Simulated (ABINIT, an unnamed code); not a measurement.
## SnS2 (P-3m1): G0W0 on several meshes in ABINIT

Aim: the GW shift of SnS2 (P-3m1) against the k mesh.

Method: PBE and many-body steps on it, plane waves, in ABINIT 10.8.3.

Most raw output is cut from this account.

**1. Set-up**

The structure is trigonal, space group P-3m1 (No. 164). Conventional cell: a = 3.646 Å, b = 3.646 Å, c = 5.893 Å, α = 90.00°, β = 90.00°, γ = 120.00°. Sn has 6 S at 2.58 Å nearest. Nearest to S lie 3 Sn at 2.58 Å. Farther neighbours and most contacts between anions are not listed.

 The runs that relaxed it are not among those shown.

**2. Empty states on the mesh, 3×3×2 mesh, 460 bands**

This step: ABINIT 10.8.3; DFT, PBE, plane waves, norm-conserving pseudopotentials.

The sums over transitions need many empty states on a uniform mesh; this step solves for them.

Input file run.abi:

```
acell 3*1.0 Angstrom
rprim 
  3.645599877581 0.000000028408 0.000000000000
  -1.822799963392 3.157182091815 0.000000000000
  0.000000000000 0.000000000000 5.893400000000
ntypat 2
znucl 50 16
natom 3
typat 1 2 2
xred 
  -0.000000000000 0.000000000000 0.000000000000
  0.333333333333 0.666666666667 0.252241545298
  0.666666666667 0.333333333333 0.747758454702
pp_dirpath "pseudos"
pseudos "Sn.upf, S.upf"
ecut 38
ngkpt 3 3 2
nshiftk 1
shiftk 0 0 0
kptopt 1
chksymbreak 0
irdden 1
istwfk *1
nband 460
prtvol 0
optdriver 6
gwr_task "HDIAGO"
paral_kgb 0
occopt 1
indata_prefix "in"
outdata_prefix "out"
tmpdata_prefix "tmp"
```

Command:

```
$ OMP_NUM_THREADS=1 mpirun -n 8 abinit run.abi > log
```

The job ended after 94 s (8 MPI ranks of Intel Xeon 6975P-C (Granite Rapids), shared host; peak memory 11 GiB).

Numbers from this step:

```yaml
gap: 1.876 eV
k_of_the_valence_top: 0, 0, 0
k_of_the_conduction_bottom: 0.3333, 0, 0.5
least_direct_gap: 1.925 eV
k_points_computed: 6
lowest_point_of_the_top_converged_band_above_the_valence_top: 187.8939 eV
```

On this mesh the gap is 1.876 eV.

The density comes from a self-consistent run that is not shown.

**3. Screening, 3×3×2 mesh, 194 bands, screening to 176.9 eV**

The RPA dielectric matrix is built and inverted for each q.

This step: RPA screening on PBE, plane waves, norm-conserving pseudopotentials.

Changes to run.abi since step 2:

```diff
@@ -21,10 +21,11 @@
 chksymbreak 0
-irdden 1
 istwfk *1
-nband 460
-prtvol 0
-optdriver 6
-gwr_task "HDIAGO"
-paral_kgb 0
 occopt 1
+irdwfk 1
+optdriver 3
+nband 194
+ecuteps 6.5
+inclvkb 2
+awtr 1
+symchi 1
 indata_prefix "in"
```

It took 29 s on 8 MPI ranks; peak memory 1.6 GiB.

Numbers from this step:

```
ε∞ with local fields, on this mesh, along the program's q direction : 11.39
the same without local fields                                       : 13.26
plasma frequency                                                    : 26.29 eV
plane waves in the screening matrix                                 : 373
```

Local fields lower ε∞ by 14 %. On a Γ-centred mesh this coarse the value itself is usually too large, while a short band sum pulls it down.

**4. 3×3×2**

The self-energy is evaluated for the states that the input lists, and the levels follow from it, in one-shot runs by the linearised quasiparticle equation.

This step: G0W0 on PBE, plane waves, norm-conserving pseudopotentials.

Changes to run.abi since step 3:

```diff
@@ -24,8 +24,17 @@
 irdwfk 1
-optdriver 3
+optdriver 4
 nband 194
+gwcalctyp 0
+ecutsigx 38
+symsigma 1
+nkptgw 2
+kptgw 
+  0.0000000000 0.0000000000 0.0000000000
+  0.3333333333 0.0000000000 0.5000000000
+bdgw 
+  15 19
+  16 19
 ecuteps 6.5
-inclvkb 2
-awtr 1
-symchi 1
+irdscr 1
+ppmodel 1
 indata_prefix "in"
```

Elapsed: 13 s, on 8 MPI ranks; peak memory 1.6 GiB.

This step gave:

- G0W0 gap on the points computed: 2.764 eV
- starting gap on the mesh: 1.876 eV
- k of the valence top: 0, 0, 0
- k of the conduction bottom: 0.3333, 0, 0.5
- Z at the valence top: 0.771
- Z at the conduction bottom: 0.793
- least direct G0W0 gap on the computed points: 2.834 eV

The gap on the mesh goes from 1.88 eV to 2.76 eV, a correction of +0.89 eV.

**5. Empty states on the mesh, 6×6×4 mesh, 202 bands**

This step: DFT, PBE, plane waves, norm-conserving pseudopotentials.

Changes to run.abi since step 4:

```diff
@@ -16,3 +16,3 @@
 ecut 38
-ngkpt 3 3 2
+ngkpt 6 6 4
 nshiftk 1
@@ -21,20 +21,10 @@
 chksymbreak 0
+irdden 1
 istwfk *1
+nband 202
+prtvol 0
+optdriver 6
+gwr_task "HDIAGO"
+paral_kgb 0
 occopt 1
-irdwfk 1
-optdriver 4
-nband 194
-gwcalctyp 0
-ecutsigx 38
-symsigma 1
-nkptgw 2
-kptgw 
-  0.0000000000 0.0000000000 0.0000000000
-  0.3333333333 0.0000000000 0.5000000000
-bdgw 
-  15 19
-  16 19
-ecuteps 6.5
-irdscr 1
-ppmodel 1
 indata_prefix "in"
```

Run time: 4.3 min. Hardware: 8 MPI ranks; peak memory 12 GiB.

Numbers from this step:

```
gap                                                           : 1.448 eV
k of the valence top                                          : 0, 0, 0
k of the conduction bottom                                    : 0.5, 0, 0.25
least direct gap                                              : 1.892 eV
k points computed                                             : 24
lowest point of the top converged band, above the valence top : 99.8907 eV
```

On this mesh the gap is 1.448 eV.

**6. Screening, 6×6×4 mesh, 194 bands, screening to 176.9 eV**

This step: RPA screening on PBE, plane waves, norm-conserving pseudopotentials.

Changes to run.abi since step 5:

```diff
@@ -21,10 +21,11 @@
 chksymbreak 0
-irdden 1
 istwfk *1
-nband 202
-prtvol 0
-optdriver 6
-gwr_task "HDIAGO"
-paral_kgb 0
 occopt 1
+irdwfk 1
+optdriver 3
+nband 194
+ecuteps 6.5
+inclvkb 2
+awtr 1
+symchi 1
 indata_prefix "in"
```

Wall time 8.3 min (8 MPI ranks); peak memory 4.6 GiB.

This step gave:

```
ε∞ with local fields, on this mesh, along the program's q direction : 7.910
the same without local fields                                       : 9.450
plasma frequency                                                    : 26.29 eV
plane waves in the screening matrix                                 : 373
```

**7. 6×6×4**

This step: G0W0 on PBE, plane waves, norm-conserving pseudopotentials.

Changes to run.abi since step 6:

```diff
@@ -24,8 +24,17 @@
 irdwfk 1
-optdriver 3
+optdriver 4
 nband 194
+gwcalctyp 0
+ecutsigx 38
+symsigma 1
+nkptgw 2
+kptgw 
+  0.0000000000 0.0000000000 0.0000000000
+  0.5000000000 0.0000000000 0.2500000000
+bdgw 
+  15 19
+  16 19
 ecuteps 6.5
-inclvkb 2
-awtr 1
-symchi 1
+irdscr 1
+ppmodel 1
 indata_prefix "in"
```

Run time: 82 s. Hardware: 8 MPI ranks; peak memory 4.6 GiB.

This step gave:

```
G0W0 gap on the points computed              : 2.422 eV
starting gap on the mesh                     : 1.448 eV
k of the valence top                         : 0, 0, 0
k of the conduction bottom                   : 0.5, 0, 0.25
Z at the valence top                         : 0.768
Z at the conduction bottom                   : 0.795
least direct G0W0 gap on the computed points : 2.823 eV
```

Against G0W0 in ABINIT (3×3×2 mesh, 194 bands, screening to 176.9 eV, Godby-Needs plasmon pole), the gap moves by −0.342 eV.

**8. Side by side**

Times are wall times on 8 MPI ranks of Intel Xeon 6975P-C (Granite Rapids), shared host, good to a factor of about two. A run's time includes the screening step that it read.

```csv
run,mesh,bands,screening cutoff (eV),DFT gap (eV),gap on the mesh (eV),direct (eV),ε∞ used,time
3×3×2,3×3×2,194,176.9,1.876,2.764,2.834,11.39,42 s
6×6×4,6×6×4,194,176.9,1.448,2.422,2.823,7.91,9.7 min
```

**9. Summary of results**

| Item | Value |
| --- | --- |
| 3×3×2 | 2.764 eV |
| 6×6×4 | 2.422 eV |
| known limits | not at the basis limit; no spin-orbit coupling; coarse k mesh |

**Reading.** 6×6×4: −0.342 eV against 3×3×2, −0.428 eV of it in the start. Bands and cutoff are finite, so the gap is not at the basis limit. The miss can reach some tenths of an eV and take either sign; the mesh is an error of its own. In the G0W0 runs levels were corrected at 2 k points alone, so a gap called «on the mesh» is the least over those, and an edge elsewhere would be missed. A denser mesh or path gives a starting gap of 1.38 eV: the GW mesh misses a band edge, so its gaps are not the fundamental one. The 3×3×2 mesh is coarse for this cell, which bears on the long-range parts of exchange and screening. The many-body steps are scalar-relativistic: spin-orbit coupling is not in them.

[Paths, hosts, dates, memory and timing lines, banners, echoed tables and standing remarks are left out of the program output.]

[Logs are printed without paths, hosts, clocks, repeated set-up lines and the standing remarks that a program may print on its own settings, such as how far it seeks lower states.]

[Runs of the session that timed out or met a known fault of the program may be left out.]

[Hosts, paths, dates, database ids (printed as entryN), source tags and the programs' standing remarks are cut or masked in the printed files.]

[G0W0 gaps are taken among the corrected bands and points alone; a level outside them can change the order at an edge.]

[Where the unnamed code stands beside ABINIT at settings called matched, ABINIT's density can come from a denser mesh and the files from another edition; pairs whose starting gaps differed by over 0.03 eV were left out, so agreement reads better than it is.]
